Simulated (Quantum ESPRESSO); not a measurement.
# CaF2 (Fluorite): zone-centre phonons, part 2 of 2

Which modes does CaF2 (Fluorite) have at the zone centre?

Quantum ESPRESSO 7.5; DFT LDA, scalar-relativistic, plane waves, PseudoDojo norm-conserving pseudopotentials.

So far. Step 2 (A probe with smearing): A gap of 6.9 eV opens on this mesh, so the crystal is taken as an insulator; the start stands at -6.7 GPa. Step 4 (Ground state): The cell stands at -0.009 GPa, close enough for phonons. The relaxed cell has a = 5.320 Å (conventional setting).

## Step 5: Zone-centre response

At q = 0 one unit cell holds all displacements; symmetry groups them into irreducible representations that are solved one by one. The response to a field gives ε∞ and the Born charges, which polar modes need.

ph.in

```
phonons
 &inputph
    prefix='x',
    outdir='./tmp',
    fildyn='g.dyn',
    tr2_ph=1.0d-18,
    epsil=.true.,
 /
0.000000000000 0.000000000000 0.000000000000
```

Launch:

```
$ OMP_NUM_THREADS=1 mpirun -n 4 ph.x -nk 4 -in ph.in > ph.out
```

The log of the run:

```text
[banners, grids, parts of the stress and lines that vanish by symmetry left out]
[banner, memory and clock lines left out]
Program PHONON v.7.5

     ./tmp/x.save/

     IMPORTANT: XC functional enforced from input :
     Exchange-correlation= PW
                           (   1   4   0   0   0   0   0)
     Any further DFT definition will be discarded
     Please, verify this is what you really want

     G-vector sticks info

     Reading collected, re-writing distributed wavefunctions in ./tmp/

     Number and degeneracy of irreps per q-point
       N         xq(1)         xq(2)         xq(3)   N irreps
       1   0.000000000   0.000000000   0.000000000       3
        3   3   3

     Calculation of q =    0.0000000   0.0000000   0.0000000

     phonons

     bravais-lattice index     =            0
     lattice parameter (alat)  =       7.1094  a.u.
     unit-cell volume          =     254.0837 (a.u.)^3
     number of atoms/cell      =            3
     number of atomic types    =            2
     kinetic-energy cut-off    =      92.0000  Ry
     charge density cut-off    =     368.0000  Ry
     convergence threshold     =      1.0E-18
     beta                      =       0.7000
     number of iterations used =            4
     Exchange-correlation= PW
                           (   1   4   0   0   0   0   0)

     celldm(1)=    7.10936  celldm(2)=    0.00000  celldm(3)=    0.00000
     celldm(4)=    0.00000  celldm(5)=    0.00000  celldm(6)=    0.00000

     crystal axes: (cart. coord. in units of alat)
               a(1) = ( -0.7071  0.0000  0.7071 )
               a(2) = (  0.0000  0.7071  0.7071 )
               a(3) = ( -0.7071  0.7071  0.0000 )

     reciprocal axes: (cart. coord. in units 2 pi/alat)
               b(1) = ( -0.7071 -0.7071  0.7071 )
               b(2) = (  0.7071  0.7071  0.7071 )
               b(3) = ( -0.7071  0.7071 -0.7071 )

     Atoms inside the unit cell:

     Cartesian axes

     site n.  atom      mass           positions (alat units)
        1  Ca     40.0780   tau(    1) = (    0.00000    0.00000    0.00000  )
        2  F      18.9984   tau(    2) = (   -1.06066    1.06066    1.06066  )
        3  F      18.9984   tau(    3) = (   -0.35355    0.35355    0.35355  )

     Computing dynamical matrix for
                    q = (   0.0000000   0.0000000   0.0000000 )

     49 Sym.Ops. (with q -> -q+G )

     G cutoff =  471.1392  (  30395 G-vectors)     FFT grid: ( 45, 45, 45)
     number of k points=    29
                       cart. coord. in units 2pi/alat
        k(    1) = (   0.0000000   0.0000000   0.0000000), wk =   0.0039062
        k(    2) = (  -0.0883883   0.0883883  -0.0883883), wk =   0.0312500
        k(    3) = (  -0.1767767   0.1767767  -0.1767767), wk =   0.0312500
        [... further k-points left out ...]

     PseudoPot. # 1 for Ca read from file:
     ./pseudo/Ca.upf
     Pseudo is Norm-conserving + core correction, Zval = 10.0
     Using radial grid of 1724 points,  6 beta functions with:
                l(1) =   0
                l(2) =   0
                l(3) =   1
                l(4) =   1
                l(5) =   2
                l(6) =   2

     PseudoPot. # 2 for F  read from file:
     ./pseudo/F.upf
     Pseudo is Norm-conserving + core correction, Zval =  7.0
     Using radial grid of  824 points,  5 beta functions with:
                l(1) =   0
                l(2) =   0
                l(3) =   1
                l(4) =   1
                l(5) =   2

     Mode symmetry, O_h (m-3m)  point group:

     Electric field:
     Dielectric constant
     Born effective charges as d Force / d E

     Atomic displacements:
     There are    3 irreducible representations

     Representation     1      3 modes -  To be done

     Representation     2      3 modes -  To be done

     Representation     3      3 modes -  To be done

     Alpha used in Ewald sum =   2.8000

     Electric Fields Calculation

      iter #   1   av.it.:   6.8
      thresh= 1.000E-02 alpha_mix =  0.700 |ddv_scf|^2 =  2.110E-08

      iter #   2   av.it.:  13.2
      thresh= 1.452E-05 alpha_mix =  0.700 |ddv_scf|^2 =  2.921E-09

      iter #   3   av.it.:  12.7
      thresh= 5.404E-06 alpha_mix =  0.700 |ddv_scf|^2 =  4.221E-11

      iter #   4   av.it.:  13.1
      thresh= 6.497E-07 alpha_mix =  0.700 |ddv_scf|^2 =  8.182E-13

      iter #   5   av.it.:  12.6
      thresh= 9.045E-08 alpha_mix =  0.700 |ddv_scf|^2 =  1.549E-14

      iter #   6   av.it.:  12.9
      thresh= 1.245E-08 alpha_mix =  0.700 |ddv_scf|^2 =  3.284E-17

      iter #   7   av.it.:  12.4
      thresh= 5.731E-10 alpha_mix =  0.700 |ddv_scf|^2 =  1.498E-18

      iter #   8   av.it.:  12.6
      thresh= 1.224E-10 alpha_mix =  0.700 |ddv_scf|^2 =  8.371E-21

     End of electric fields calculation

          Dielectric constant in cartesian axis

          (       2.364581581      -0.000000000       0.000000000 )
          (      -0.000000000       2.364581581       0.000000000 )
          (       0.000000000       0.000000000       2.364581581 )

          Effective charges (d Force / dE) in cartesian axis without acoustic sum rule applied (asr)

           atom    1  Ca    Mean Z*:        2.38211
      Ex  (        2.38211        0.00000        0.00000 )
      Ey  (        0.00000        2.38211       -0.00000 )
      Ez  (        0.00000       -0.00000        2.38211 )
           atom    2  F     Mean Z*:       -1.19095
      Ex  (       -1.19095        0.00000       -0.00000 )
      Ey  (       -0.00000       -1.19095        0.00000 )
      Ez  (       -0.00000        0.00000       -1.19095 )
           atom    3  F     Mean Z*:       -1.19095
      Ex  (       -1.19095        0.00000       -0.00000 )
      Ey  (       -0.00000       -1.19095        0.00000 )
      Ez  (       -0.00000        0.00000       -1.19095 )

          Effective charges Sum: Mean:        0.00020
              0.00020        0.00000       -0.00000
              0.00000        0.00020        0.00000
             -0.00000        0.00000        0.00020

          Effective charges (d Force / dE) in cartesian axis with asr applied:
           atom    1  Ca    Mean Z*:        2.38204
      E*x (        2.38204        0.00000        0.00000 )
      E*y (        0.00000        2.38204       -0.00000 )
      E*z (        0.00000       -0.00000        2.38204 )
           atom    2  F     Mean Z*:       -1.19102
      E*x (       -1.19102       -0.00000       -0.00000 )
      E*y (       -0.00000       -1.19102        0.00000 )
      E*z (       -0.00000        0.00000       -1.19102 )
           atom    3  F     Mean Z*:       -1.19102
      E*x (       -1.19102       -0.00000       -0.00000 )
      E*y (       -0.00000       -1.19102        0.00000 )
      E*z (       -0.00000        0.00000       -1.19102 )

     Representation #   1 modes #   1   2   3

     Self-consistent Calculation

      iter #   1   av.it.:   7.8
      thresh= 1.000E-02 alpha_mix =  0.700 |ddv_scf|^2 =  9.053E-07

      iter #   2   av.it.:  12.9
      thresh= 9.515E-05 alpha_mix =  0.700 |ddv_scf|^2 =  6.000E-09

      iter #   3   av.it.:  13.1
      thresh= 7.746E-06 alpha_mix =  0.700 |ddv_scf|^2 =  2.560E-11

      iter #   4   av.it.:  13.2
      thresh= 5.059E-07 alpha_mix =  0.700 |ddv_scf|^2 =  3.073E-13

      iter #   5   av.it.:  12.9
      thresh= 5.544E-08 alpha_mix =  0.700 |ddv_scf|^2 =  2.386E-16

      iter #   6   av.it.:  12.8
      thresh= 1.545E-09 alpha_mix =  0.700 |ddv_scf|^2 =  9.112E-18

[...]
End of self-consistent calculation

     Convergence has been achieved

     Representation #   2 modes #   4   5   6

     Self-consistent Calculation

[...]
End of self-consistent calculation

     Convergence has been achieved

     Representation #   3 modes #   7   8   9

     Self-consistent Calculation

      iter #   1   av.it.:   7.3
      thresh= 1.000E-02 alpha_mix =  0.700 |ddv_scf|^2 =  8.707E-07

      iter #   2   av.it.:  12.9
      thresh= 9.331E-05 alpha_mix =  0.700 |ddv_scf|^2 =  1.119E-07

      iter #   3   av.it.:  12.7
      thresh= 3.345E-05 alpha_mix =  0.700 |ddv_scf|^2 =  8.976E-10

      iter #   4   av.it.:  12.5
      thresh= 2.996E-06 alpha_mix =  0.700 |ddv_scf|^2 =  3.576E-12

      iter #   5   av.it.:  12.8
      thresh= 1.891E-07 alpha_mix =  0.700 |ddv_scf|^2 =  1.037E-14

      iter #   6   av.it.:  12.8
      thresh= 1.018E-08 alpha_mix =  0.700 |ddv_scf|^2 =  1.141E-16

      iter #   7   av.it.:  13.3
      thresh= 1.068E-09 alpha_mix =  0.700 |ddv_scf|^2 =  3.139E-19

     End of self-consistent calculation

     Convergence has been achieved

     Number of q in the star =    1
     List of q in the star:
          1   0.000000000   0.000000000   0.000000000

          Dielectric constant in cartesian axis

          (       2.364581581      -0.000000000       0.000000000 )
          (      -0.000000000       2.364581581       0.000000000 )
          (       0.000000000       0.000000000       2.364581581 )

          Effective charges (d Force / dE) in cartesian axis without acoustic sum rule applied (asr)

           atom    1  Ca    Mean Z*:        2.38211
      Ex  (        2.38211        0.00000        0.00000 )
      Ey  (        0.00000        2.38211       -0.00000 )
      Ez  (        0.00000       -0.00000        2.38211 )
           atom    2  F     Mean Z*:       -1.19095
      Ex  (       -1.19095        0.00000       -0.00000 )
      Ey  (       -0.00000       -1.19095        0.00000 )
      Ez  (       -0.00000        0.00000       -1.19095 )
           atom    3  F     Mean Z*:       -1.19095
      Ex  (       -1.19095        0.00000       -0.00000 )
      Ey  (       -0.00000       -1.19095        0.00000 )
      Ez  (       -0.00000        0.00000       -1.19095 )

          Effective charges Sum: Mean:        0.00020
              0.00020        0.00000       -0.00000
              0.00000        0.00020        0.00000
             -0.00000        0.00000        0.00020

          Effective charges (d Force / dE) in cartesian axis with asr applied:
           atom    1  Ca    Mean Z*:        2.38204
      E*x (        2.38204        0.00000        0.00000 )
      E*y (        0.00000        2.38204       -0.00000 )
      E*z (        0.00000       -0.00000        2.38204 )
           atom    2  F     Mean Z*:       -1.19102
      E*x (       -1.19102       -0.00000       -0.00000 )
      E*y (       -0.00000       -1.19102        0.00000 )
      E*z (       -0.00000        0.00000       -1.19102 )
           atom    3  F     Mean Z*:       -1.19102
      E*x (       -1.19102       -0.00000       -0.00000 )
      E*y (       -0.00000       -1.19102        0.00000 )
      E*z (       -0.00000        0.00000       -1.19102 )

     Diagonalizing the dynamical matrix

     q = (    0.000000000   0.000000000   0.000000000 )

 **************************************************************************
     freq (    1) =      -0.083441 [THz] =      -2.783301 [cm-1]
     freq (    2) =      -0.083441 [THz] =      -2.783301 [cm-1]
     freq (    3) =      -0.083441 [THz] =      -2.783301 [cm-1]
     freq (    4) =       8.358691 [THz] =     278.815913 [cm-1]
     freq (    5) =       8.358691 [THz] =     278.815913 [cm-1]
     freq (    6) =       8.358691 [THz] =     278.815913 [cm-1]
     freq (    7) =      10.180010 [THz] =     339.568575 [cm-1]
     freq (    8) =      10.180010 [THz] =     339.568575 [cm-1]
     freq (    9) =      10.180010 [THz] =     339.568575 [cm-1]
 **************************************************************************

     Mode symmetry, O_h (m-3m)  point group:

     freq (   1-   3) =         -2.8  [cm-1]   --> T_1u G_15  G_4- I
     freq (   4-   6) =        278.8  [cm-1]   --> T_1u G_15  G_4- I
     freq (   7-   9) =        339.6  [cm-1]   --> T_2g G_25' G_5+ R
```

Elapsed: 4.6 min, on 4 MPI ranks of Arm Neoverse V1, shared host; 18 min of CPU time.

Numbers from this step:

| Quantity | Value |
| --- | --- |
| miss of the charge sum rule | 2.10e-4 e |
| largest acoustic frequency at the zone centre before the sum rule | -2.78 cm⁻¹ |
| highest optical zone-centre mode (no LO-TO term) | 339.6 cm⁻¹ |
| lowest optical zone-centre mode | 278.8 cm⁻¹ |
| mean high-frequency dielectric constant | 2.365 |
| largest Born charge in size (third of the trace) | 2.382 e |

Born charge (rows field, columns displacement), before the sum rule (e), principal values of the symmetric part by kind of site:

```
atom  atoms with these values    low  middle   high   mean
 Ca1                        1   2.38    2.38   2.38   2.38
  F2                        2  -1.19   -1.19  -1.19  -1.19
```

In full for Ca1:

```
2.38 0.00 0.00
0.00 2.38 0.00
0.00 0.00 2.38
```

High-frequency dielectric tensor:

```
2.36 0.00 0.00
0.00 2.36 0.00
0.00 0.00 2.36
```

The acoustic modes at Γ come out as far as 2.8 cm⁻¹ from zero, where they should vanish, a small numerical error; the Born charges miss their sum rule by 2.1e-4 e, which is good.

## Step 6: Modes with the sum rule

A rigid shift of the crystal must cost nothing, but grids and finite bases break this; the acoustic sum rule is imposed before the matrix is diagonalised again. With Born charges the intensities follow, and the static dielectric tensor.

dynmat.in

```
 &input
    fildyn='g.dyn',
    asr='simple',
    fileig='dynmat.eig',
    lperm=.true.,
 /
```

Launch:

```
$ dynmat.x -in dynmat.in > dynmat.out
```

The log of the run:

```text
[banner, memory and clock lines left out]
Program DYNMAT v.7.5

     Reading Dynamical Matrix from file g.dyn
     ...Force constants read
     ...epsilon and Z* read
     A direction for q was not specified:TO-LO splitting will be absent

     Polarizability (A^3 units)
     multiply by 0.687351 for Clausius-Mossotti correction
         4.088555   -0.000000    0.000000
        -0.000000    4.088555    0.000000
         0.000000    0.000000    4.088555

     IR activities are in (D/A)^2/amu units

# mode   [cm-1]    [THz]      IR
    1     -0.00   -0.0000    0.0000
    2     -0.00   -0.0000    0.0000
    3     -0.00   -0.0000    0.0000
    4    278.83    8.3591    6.7116
    5    278.83    8.3591    6.7116
    6    278.83    8.3591    6.7116
    7    339.59   10.1806    0.0000
    8    339.59   10.1806    0.0000
    9    339.59   10.1806    0.0000

Electronic dielectric permittivity tensor (relative, adimensional)
         2.364582   -0.000000    0.000000
        -0.000000    2.364582    0.000000
         0.000000    0.000000    2.364582

 ... with zone-center polar mode contributions
         7.254690    0.000000    0.000000
         0.000000    7.254690   -0.000000
         0.000000   -0.000000    7.254690

[end of the log left out, with the tail of the file of modes that dynmat.x writes under the same name]
```

Wall time 0.46 s (1 thread).

This step gave:

- mean static dielectric constant: 7.255

Unit eigenvectors of the mass-weighted matrix after the sum rule; no LO-TO term. The modes at Γ (shares of kinetic energy by element, %):

```
mode  frequency (cm⁻¹)  symmetry  Ca %  F %
   1               0.0  acoustic    51   49
   2               0.0  acoustic    51   49
   3               0.0  acoustic    51   49
   4             278.8       T1u    49   51
   5             278.8       T1u    49   51
   6             278.8       T1u    49   51
   7             339.6       T2g     0  100
   8             339.6       T2g     0  100
   9             339.6       T2g     0  100
```

Displacements in mode 4 (278.8 cm⁻¹), the largest set to 1:
```
Ca1  0.95  0.03  0.35
F2  -1.00 -0.03 -0.37
F3  -1.00 -0.03 -0.37
```

Displacements in mode 9 (339.6 cm⁻¹), the largest set to 1:
```
Ca1  0.00  0.00  0.00
F2   1.00 -0.42  0.00
F3  -1.00  0.42  0.00
```

Degenerate modes summed, no LO-TO term. Lines of the infrared spectrum (strongest = 100):

```
position (cm⁻¹)  lines merged  label  IR intensity, relative
            279             3    T1u                     100
            340             3    T2g                     0.0
```

Static dielectric tensor (ions relaxed, fixed cell):

```
7.25 0.00 0.00
0.00 7.25 0.00
0.00 0.00 7.25
```

The rule moves no optical mode by more than 0.1 cm⁻¹.

## Step 7: Modes along a direction of q (1 0 0)

A longitudinal polar mode sets up a macroscopic field that stiffens it; the term hangs on the direction from which q goes to zero.

dynmat.in

```
 &input
    fildyn='g.dyn',
    asr='simple',
    fileig='dynmat.eig',
    q(1)=1.0,
    q(2)=0.0,
    q(3)=0.0,
 /
```

Launch:

```
$ dynmat.x -in dynmat.in > dynmat.out
```

The log of the run:

```text
[banner, memory and clock lines left out]
Program DYNMAT v.7.5

     Reading Dynamical Matrix from file g.dyn
     ...Force constants read
     ...epsilon and Z* read

     Polarizability (A^3 units)
     multiply by 0.687351 for Clausius-Mossotti correction
         4.088555   -0.000000    0.000000
        -0.000000    4.088555    0.000000
         0.000000    0.000000    4.088555

     IR activities are in (D/A)^2/amu units

# mode   [cm-1]    [THz]      IR
    1     -0.00   -0.0000    0.0000
    2      0.00    0.0000    0.0000
    3      0.00    0.0000    0.0000
    4    278.83    8.3591    6.7116
    5    278.83    8.3591    6.7116
    6    339.59   10.1806    0.0000
    7    339.59   10.1806    0.0000
    8    339.59   10.1806    0.0000
    9    488.40   14.6418    6.7116

[end of the log left out, with the tail of the file of modes that dynmat.x writes under the same name]
```

The job ended after 0.46 s (1 thread).

Read from the output:

```
highest mode moved by the LO-TO term : 488.4 cm⁻¹
```

Zone-centre frequencies as printed; negative means imaginary. Modes:

```
mode  frequency (cm⁻¹)
   1                 0
   2                 0
   3                 0
   4             278.8
   5             278.8
   6             339.6
   7             339.6
   8             339.6
   9             488.4
```

The field moves one mode, from 279 to 488 cm⁻¹; the others stay.

## Step 8: Outcome

```
space group after relaxation                                           : Fm-3m
volume per atom                                                        : 12.6 Å³
gap on the k-mesh                                                      : 7.43 eV
highest optical zone-centre mode (no LO-TO term)                       : 339.6 cm⁻¹
lowest optical zone-centre mode                                        : 278.8 cm⁻¹
highest mode moved by the LO-TO term                                   : 488.4 cm⁻¹
mean high-frequency dielectric constant                                : 2.36
largest Born charge in size (third of the trace)                       : 2.38 e
mean static dielectric constant                                        : 7.25
imaginary optical modes at the zone centre (no q mesh in this session) : none
```

At the LDA level the optical modes of CaF2 (Fluorite) at the zone centre (no LO-TO term) run from 279 to 340 cm⁻¹. Along the directions run, the highest mode that the macroscopic field moves lies at 488 cm⁻¹. Lattice motion raises the mean dielectric constant from 2.365 to 7.255. The Born charge of Ca is 2.382 e against a formal charge of +2, somewhat above it. Of the 6 optical modes, 3 are infrared active alone and 3 are Raman active alone; inversion symmetry keeps the two sets apart. These are harmonic frequencies at zero temperature: anharmonic shifts and linewidths and thermal expansion are left out.

Calculation against experiment:

```
                                       quantity  measured  LDA PseudoDojo norm-conserving, Quantum ESPRESSO
static dielectric constant (mean of the tensor)     6.483                                    7.25 (+11.9 %)
```

Measured values from arxiv:1209.0110 (2012).

How well it matches: The static dielectric constant is off by +11.9 %: fair agreement. The grades are ours: good and fair within 10 and 25 % for the static dielectric constant. For static dielectric constant the calculation has a static lattice, without zero-point motion or thermal expansion (measured at up to 15 K).

[Host names and launcher messages were left out of these logs when they were recorded.]

[Logs are printed without paths, hosts, clocks, repeated set-up lines and the standing remarks that a program may print on its own settings, such as how far it seeks lower states.]

[Hosts, paths, dates, database ids (printed as entryN), source tags and the programs' standing remarks are cut or masked in the printed files.]
